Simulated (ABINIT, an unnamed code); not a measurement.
# GaAs (F-43m): elastic constants by linear response

Aim: elastic and dielectric response of GaAs (F-43m).

Method: DFT LDA, scalar-relativistic, plane waves, HGH norm-conserving pseudopotentials, in ABINIT 10.8.3.

### Step 1. Starting point

Symmetry: F-43m, No. 216, cubic system. Conventional cell: a = 5.654 Å, b = 5.654 Å, c = 5.654 Å, α = 90.00°, β = 90.00°, γ = 90.00°. Nearest to Ga lie 4 As at 2.45 Å. Nearest to As lie 4 Ga at 2.45 Å. Farther neighbours are not listed.

As a file:

```cif
data_structure
_symmetry_space_group_name_H-M 'F-43m'
_symmetry_Int_Tables_number 216
_cell_length_a 5.6537
_cell_length_b 5.6537
_cell_length_c 5.6537
_cell_angle_alpha 90.000
_cell_angle_beta 90.000
_cell_angle_gamma 90.000
_cell_volume 180.72
loop_
_atom_site_label
_atom_site_type_symbol
_atom_site_symmetry_multiplicity
_atom_site_Wyckoff_symbol
_atom_site_fract_x
_atom_site_fract_y
_atom_site_fract_z
_atom_site_occupancy
Ga1 Ga 4 a 0.00000 0.00000 0.00000 1
As1 As 4 d 0.25000 0.25000 0.75000 1
```

### Step 2. A first look

A first run with smearing and empty bands tells whether the crystal has a gap, which decides between fixed occupations and smearing later on.

Input file probe.abi:

```
# ground state
tolvrs 1.0d-08
prtden 1
prtwf 1

# basis, mesh and filling
ecut 26.0
ecutsm 3.0
ixc 7
ngkpt 6 6 6
nshiftk 1
shiftk 0.0 0.0 0.0
istwfk *1
occopt 7
tsmear 0.005
nband 9
nstep 100
diemac 9.0
prtebands 0
prtgsr 0
useylm 1

# cell and atoms
acell 3*1.0 Angstrom
rprim 
    -2.82685 0.0 2.82685
    0.0 2.82685 2.82685
    -2.82685 2.82685 0.0
ntypat 2
znucl 31 33
natom 2
typat 1 2
xred 
    0.0 0.0 0.0
    0.25 0.25 0.25
pp_dirpath "./pseudo"
pseudos "Ga.hgh, As.hgh"
```

Command:

```bash
> OMP_NUM_THREADS=1 mpirun -n 8 abinit probe.abi > probe.log
```

Numbers of over 12 decimals in the logs are rounded to 6 here.

probe.abo, the main output file:

```text
[banners, grids, parts of the stress and lines that vanish by symmetry left out]
- input  file    -> probe.abi
- output file    -> probe.abo
- root for input  files -> probei
[...]
Symmetries : space group F-4 3 m (#216); Bravais cF (face-center cubic)
[...]
mpw =        1964          nfft =       46656          nkpt =          16
[...]
== DATASET  1 ==================================================================
[...]
cutoff_energies: {ecut:  26.0, pawecutdg:  -1.0, }
[...]
Exchange-correlation functional for the present dataset will be:
  LDA: Perdew-Wang 92 LSD fit to Ceperley-Alder data - ixc=7
[...]
ETOT  1  -8.654518    -8.655E+00 1.705E-02 1.742E+01
 ETOT  2  -8.663501    -8.983E-03 2.381E-04 6.263E-01
 ETOT  3  -8.663559    -5.783E-05 1.361E-04 5.148E-02
 ETOT  4  -8.663565    -6.222E-06 3.443E-04 1.923E-03
 ETOT  5  -8.663565    -2.097E-07 7.180E-05 1.271E-05
 ETOT  6  -8.663565    -1.028E-09 1.250E-04 1.512E-07
 ETOT  7  -8.663565    -7.851E-12 1.611E-05 5.867E-09
 At SCF step    7       vres2   =  5.87E-09 < tolvrs=  1.00E-08 =>converged.
[...]
sigma(1 1)=  1.51377851E-04  sigma(3 2)=  0.00000000E+00
  sigma(2 2)=  1.51377851E-04  sigma(3 1)=  0.00000000E+00
  sigma(3 3)=  1.51377851E-04  sigma(2 1)=  0.00000000E+00
[...]
convergence: {deltae: -7.851E-12, res2:  5.867E-09, residm:  1.611E-05, diffor: null, }
etotal    :  -8.66356516E+00
[...]
sigma(1 1)=  1.51377851E-04  sigma(3 2)=  0.00000000E+00
  sigma(2 2)=  1.51377851E-04  sigma(3 1)=  0.00000000E+00
  sigma(3 3)=  1.51377851E-04  sigma(2 1)=  0.00000000E+00
[...]
- sigma(1 1)=  4.45369014E+00  sigma(3 2)=  0.00000000E+00
- sigma(2 2)=  4.45369014E+00  sigma(3 1)=  0.00000000E+00
- sigma(3 3)=  4.45369014E+00  sigma(2 1)=  0.00000000E+00
[...]
fcart     -0.0000000000E+00 -0.0000000000E+00 -0.0000000000E+00
           strten      1.5137785099E-04  1.5137785099E-04  1.5137785099E-04
================================================================================

[key lines of the parts left out:]
pressure_GPa:  -4.4537E+00
```

Run time: 1.5 s. Hardware: 8 MPI ranks of Arm Neoverse V1, shared host; 12 s of CPU time.

Read from the output:

```yaml
volume_per_atom: 22.59 Å³
pressure: -4.454 GPa
gap_on_the_k_mesh: 0.4664 eV
```

A gap of 0.47 eV opens on this mesh, so the crystal is taken as an insulator.

### Step 3. Relaxing the cell and atoms

The harmonic expansion needs vanishing forces, and a free crystal bears no stress, so cell and atoms are brought to rest. Stress is more sensitive to the basis than forces are: the last 3 Ha under the cutoff are smoothed with ecutsm.

Input file relax.abi:

```
# relaxation
ionmov 2
optcell 2
dilatmx 1.08
ntime 40
tolmxf 1.0d-05
tolvrs 1.0d-14
prtwf 0
prtden 0
chksymtnons 0

# basis, mesh and filling
ecut 26.0
ecutsm 3.0
ixc 7
ngkpt 12 12 12
nshiftk 1
shiftk 0.0 0.0 0.0
istwfk *1
occopt 1
nband 4
nstep 100
diemac 9.0
prtebands 0
prtgsr 0
useylm 1

# cell and atoms
acell 3*1.0 Angstrom
rprim 
    -2.82685 0.0 2.82685
    0.0 2.82685 2.82685
    -2.82685 2.82685 0.0
ntypat 2
znucl 31 33
natom 2
typat 1 2
xred 
    0.0 0.0 0.0
    0.25 0.25 0.25
pp_dirpath "./pseudo"
pseudos "Ga.hgh, As.hgh"
```

Command:

```bash
> OMP_NUM_THREADS=1 mpirun -n 8 abinit relax.abi > relax.log
```

relax.abo, the main output file:

```text
[banners, grids, parts of the stress and lines that vanish by symmetry left out]
- input  file    -> relax.abi
- output file    -> relax.abo
- root for input  files -> relaxi
[...]
Symmetries : space group F-4 3 m (#216); Bravais cF (face-center cubic)
[...]
mpw =        2468          nfft =       64000          nkpt =          72
[...]
== DATASET  1 ==================================================================
[...]
cutoff_energies: {ecut:  26.0, pawecutdg:  -1.0, }
[...]
Exchange-correlation functional for the present dataset will be:
  LDA: Perdew-Wang 92 LSD fit to Ceperley-Alder data - ixc=7
[...]
ETOT  1  -8.658867    -8.659E+00 1.540E-02 2.390E+01
 ETOT  2  -8.664454    -5.588E-03 1.836E-04 7.379E-01
 ETOT  3  -8.664505    -5.054E-05 3.096E-05 6.641E-02
 ETOT  4  -8.664511    -6.271E-06 2.373E-05 2.641E-03
 ETOT  5  -8.664511    -2.829E-07 4.601E-06 1.072E-05
[...]
At SCF step   14       vres2   =  2.01E-15 < tolvrs=  1.00E-14 =>converged.
[...]
sigma(1 1)=  1.49711678E-04  sigma(3 2)=  0.00000000E+00
  sigma(2 2)=  1.49711678E-04  sigma(3 1)=  0.00000000E+00
  sigma(3 3)=  1.49711678E-04  sigma(2 1)=  0.00000000E+00
[...]
convergence: {deltae: -1.345E-11, res2:  2.012E-15, residm:  1.442E-09, diffor: null, }
etotal    :  -8.66451141E+00
[...]
ETOT  1  -8.665032    -8.665E+00 2.993E-01 3.623E-01
[...]
At SCF step    9       vres2   =  2.05E-16 < tolvrs=  1.00E-14 =>converged.
[...]
sigma(1 1)=  1.23508749E-04  sigma(3 2)=  0.00000000E+00
  sigma(2 2)=  1.23508749E-04  sigma(3 1)=  0.00000000E+00
  sigma(3 3)=  1.23508749E-04  sigma(2 1)=  0.00000000E+00
[...]
convergence: {deltae:  1.403E-13, res2:  2.048E-16, residm:  7.624E-16, diffor: null, }
etotal    :  -8.66507080E+00
[...]
ETOT  1  -8.665420    -8.665E+00 1.040E-02 6.470E+00
[...]
At SCF step    9       vres2   =  1.27E-15 < tolvrs=  1.00E-14 =>converged.
[...]
sigma(1 1)= -1.51071497E-05  sigma(3 2)=  0.00000000E+00
  sigma(2 2)= -1.51071497E-05  sigma(3 1)=  0.00000000E+00
  sigma(3 3)= -1.51071497E-05  sigma(2 1)=  0.00000000E+00
[...]
convergence: {deltae: -8.704E-14, res2:  1.269E-15, residm:  1.465E-17, diffor: null, }
etotal    :  -8.66608519E+00
[...]
ETOT  1  -8.666090    -8.666E+00 1.032E-09 7.072E-02
[...]
At SCF step    8       vres2   =  5.53E-15 < tolvrs=  1.00E-14 =>converged.
[...]
sigma(1 1)=  1.18869073E-06  sigma(3 2)=  0.00000000E+00
  sigma(2 2)=  1.18869073E-06  sigma(3 1)=  0.00000000E+00
  sigma(3 3)=  1.18869073E-06  sigma(2 1)=  0.00000000E+00
[...]
convergence: {deltae:  9.592E-14, res2:  5.531E-15, residm:  6.863E-18, diffor: null, }
etotal    :  -8.66609744E+00
[...]
ETOT  1  -8.666097    -8.666E+00 2.284E-08 3.799E-04
[...]
ETOT  6  -8.666098    -3.659E-13 4.504E-17 1.554E-12
 ETOT  7  -8.666098     6.573E-14 2.145E-18 8.430E-15
 At SCF step    7       vres2   =  8.43E-15 < tolvrs=  1.00E-14 =>converged.
[...]
sigma(1 1)=  9.75496966E-09  sigma(3 2)=  0.00000000E+00
  sigma(2 2)=  9.75496966E-09  sigma(3 1)=  0.00000000E+00
  sigma(3 3)=  9.75496966E-09  sigma(2 1)=  0.00000000E+00
[...]
convergence: {deltae:  6.573E-14, res2:  8.430E-15, residm:  2.145E-18, diffor: null, }
etotal    :  -8.66609752E+00
[...]
At Broyd/MD step   5, gradients are converged :
[...]
sigma(1 1)=  9.75496966E-09  sigma(3 2)=  0.00000000E+00
  sigma(2 2)=  9.75496966E-09  sigma(3 1)=  0.00000000E+00
  sigma(3 3)=  9.75496966E-09  sigma(2 1)=  0.00000000E+00
[...]
- sigma(1 1)=  2.87001116E-04  sigma(3 2)=  0.00000000E+00
- sigma(2 2)=  2.87001116E-04  sigma(3 1)=  0.00000000E+00
- sigma(3 3)=  2.87001116E-04  sigma(2 1)=  0.00000000E+00
[...]
fcart     -0.0000000000E+00 -0.0000000000E+00 -0.0000000000E+00
           strten      9.7549696565E-09  9.7549696556E-09  9.7549696563E-09
================================================================================

[key lines of the parts left out:]
pressure_GPa:  -2.8700E-04
Total energy (etotal) [Ha]= -8.66609751822923E+00
```

Run time: 16 s. Hardware: 8 MPI ranks.

Relaxation path:

```csv
step,energy less that of the first step (eV),largest force (eV/Å),volume (Å³)
1,0.0000,0.0000,45.18
2,-0.0152,0.0000,44.57
3,-0.0428,0.0000,41.99
4,-0.0432,0.0000,42.25
5,-0.0432,0.0000,42.23
```

```csv
"conventional cell, symmetrised",before,after,change
a (Å),5.654,5.528,-2.2 %
b (Å),5.654,5.528,-2.2 %
c (Å),5.654,5.528,-2.2 %
volume (Å³/atom),22.59,21.11,-6.5 %
```

Final coordinates:

```xyz
2
Lattice="-2.7639 0.0000 2.7639 0.0000 2.7639 2.7639 -2.7639 2.7639 0.0000" Properties=species:S:1:pos:R:3 pbc="T T T"
Ga    0.0000    0.0000    0.0000
As   -1.3820    1.3820    1.3820
```

Numbers from this step:

| Property | Result |
| --- | --- |
| volume per atom | 21.11 Å³ |
| pressure | -2.87e-4 GPa |

The volume changes by -6.5 % in this run and stands -6.5 % from the first cell.

### Step 4. Self-consistent run for the response

The response is built on these wavefunctions, so the potential is converged far more tightly than an energy would need. The mesh is shifted off Γ, since shifted meshes converge sums over the zone faster. ecutsm smooths the kinetic energy at the cutoff, which the strain response needs since the basis changes with the cell.

Input file gs.abi:

```
# ground state
tolvrs 1.0d-16
prtden 1
prtwf 1

# basis, mesh and filling
ecut 26.0
ecutsm 3.0
ixc 7
ngkpt 8 8 8
nshiftk 4
shiftk 
    0.5 0.5 0.5
    0.5 0.0 0.0
    0.0 0.5 0.0
    0.0 0.0 0.5
istwfk *1
occopt 1
nband 4
nstep 100
diemac 9.0
prtebands 0
prtgsr 0
useylm 1

# cell and atoms
acell 3*1.0 Angstrom
rprim 
    -2.763938636 0.0 2.763938636
    0.0 2.763938636 2.763938636
    -2.763938636 2.763938636 0.0
ntypat 2
znucl 31 33
natom 2
typat 1 2
xred 
    0.0 0.0 0.0
    0.25 0.25 0.25
pp_dirpath "./pseudo"
pseudos "Ga.hgh, As.hgh"
```

Command:

```bash
> OMP_NUM_THREADS=1 mpirun -n 8 abinit gs.abi > gs.log
```

gs.abo, the main output file:

```text
[banners, grids, parts of the stress and lines that vanish by symmetry left out]
- input  file    -> gs.abi
- output file    -> gs.abo
- root for input  files -> gsi
[...]
Symmetries : space group F-4 3 m (#216); Bravais cF (face-center cubic)
[...]
mpw =        1829          nfft =       46656          nkpt =          60
[...]
== DATASET  1 ==================================================================
[...]
cutoff_energies: {ecut:  26.0, pawecutdg:  -1.0, }
[...]
Exchange-correlation functional for the present dataset will be:
  LDA: Perdew-Wang 92 LSD fit to Ceperley-Alder data - ixc=7
[...]
ETOT  1  -8.661661    -8.662E+00 1.526E-02 1.952E+01
 ETOT  2  -8.666050    -4.389E-03 1.523E-05 5.575E-01
 ETOT  3  -8.666102    -5.225E-05 1.918E-06 4.615E-02
 ETOT  4  -8.666108    -5.681E-06 1.086E-07 1.515E-03
 ETOT  5  -8.666108    -1.363E-07 9.728E-09 4.416E-06
[...]
ETOT 10  -8.666108    -3.055E-13 3.315E-15 1.127E-14
 ETOT 11  -8.666108     9.415E-14 3.693E-16 3.877E-17
 At SCF step   11       vres2   =  3.88E-17 < tolvrs=  1.00E-16 =>converged.
[...]
sigma(1 1)= -1.80182574E-07  sigma(3 2)=  0.00000000E+00
  sigma(2 2)= -1.80182574E-07  sigma(3 1)=  0.00000000E+00
  sigma(3 3)= -1.80182574E-07  sigma(2 1)=  0.00000000E+00
[...]
convergence: {deltae:  9.415E-14, res2:  3.877E-17, residm:  3.693E-16, diffor: null, }
etotal    :  -8.66610791E+00
[...]
sigma(1 1)= -1.80182574E-07  sigma(3 2)=  0.00000000E+00
  sigma(2 2)= -1.80182574E-07  sigma(3 1)=  0.00000000E+00
  sigma(3 3)= -1.80182574E-07  sigma(2 1)=  0.00000000E+00
[...]
- sigma(1 1)= -5.30115434E-03  sigma(3 2)=  0.00000000E+00
- sigma(2 2)= -5.30115434E-03  sigma(3 1)=  0.00000000E+00
- sigma(3 3)= -5.30115434E-03  sigma(2 1)=  0.00000000E+00
[...]
fcart     -0.0000000000E+00 -0.0000000000E+00 -0.0000000000E+00
           strten     -1.8018257383E-07 -1.8018257384E-07 -1.8018257383E-07
================================================================================

[key lines of the parts left out:]
pressure_GPa:   5.3012E-03
```

Wall time 2.9 s (8 MPI ranks).

This step gave:

```
pressure : 0.005301 GPa
```

The cell stands at 0.0053 GPa, close enough for phonons.

### Step 5. Empty bands

Empty bands on the ground state's density check that the gap assumed so far is there in this cell.

Input file gap.abi:

```
# empty bands on the ground state's density
iscf -2
getden_filepath "gso_DEN"
tolwfr 1.0d-12
nbdbuf 2
prtwf 0

# basis, mesh and filling
ecut 26.0
ecutsm 3.0
ixc 7
ngkpt 12 12 12
nshiftk 1
shiftk 0.0 0.0 0.0
istwfk *1
occopt 1
nband 8
nstep 100
diemac 9.0
prtebands 0
prtgsr 0
useylm 1

# cell and atoms
acell 3*1.0 Angstrom
rprim 
    -2.763938636 0.0 2.763938636
    0.0 2.763938636 2.763938636
    -2.763938636 2.763938636 0.0
ntypat 2
znucl 31 33
natom 2
typat 1 2
xred 
    0.0 0.0 0.0
    0.25 0.25 0.25
pp_dirpath "./pseudo"
pseudos "Ga.hgh, As.hgh"
```

Command:

```bash
> OMP_NUM_THREADS=1 mpirun -n 8 abinit gap.abi > gap.log
```

gap.abo, the main output file:

```text
[banners, grids, parts of the stress and lines that vanish by symmetry left out]
- input  file    -> gap.abi
- output file    -> gap.abo
- root for input  files -> gapi
[...]
Symmetries : space group F-4 3 m (#216); Bravais cF (face-center cubic)
[...]
mpw =        1828          nfft =       46656          nkpt =          72
[...]
== DATASET  1 ==================================================================
[...]
cutoff_energies: {ecut:  26.0, pawecutdg:  -1.0, }
[...]
Exchange-correlation functional for the present dataset will be:
  LDA: Perdew-Wang 92 LSD fit to Ceperley-Alder data - ixc=7
[...]
-outvars: echo values of variables after computation
            acell      1.8897261259E+00  1.8897261259E+00  1.8897261259E+00 Bohr
================================================================================
```

Elapsed: 2.3 s, on 8 MPI ranks; 18 s of CPU time.

Numbers from this step:

```yaml
gap_on_the_k_mesh: 1.023 eV
```

In this cell the gap on the mesh is 1.0 eV, direct, so fixed occupations hold.

(Continued in part 2 of 3.)

[Host names and launcher messages were left out of these logs when they were recorded.]

[Logs are printed without paths, hosts, clocks, repeated set-up lines and the standing remarks that a program may print on its own settings, such as how far it seeks lower states.]

[Hosts, paths, dates, database ids (printed as entryN), source tags and the programs' standing remarks are cut or masked in the printed files.]
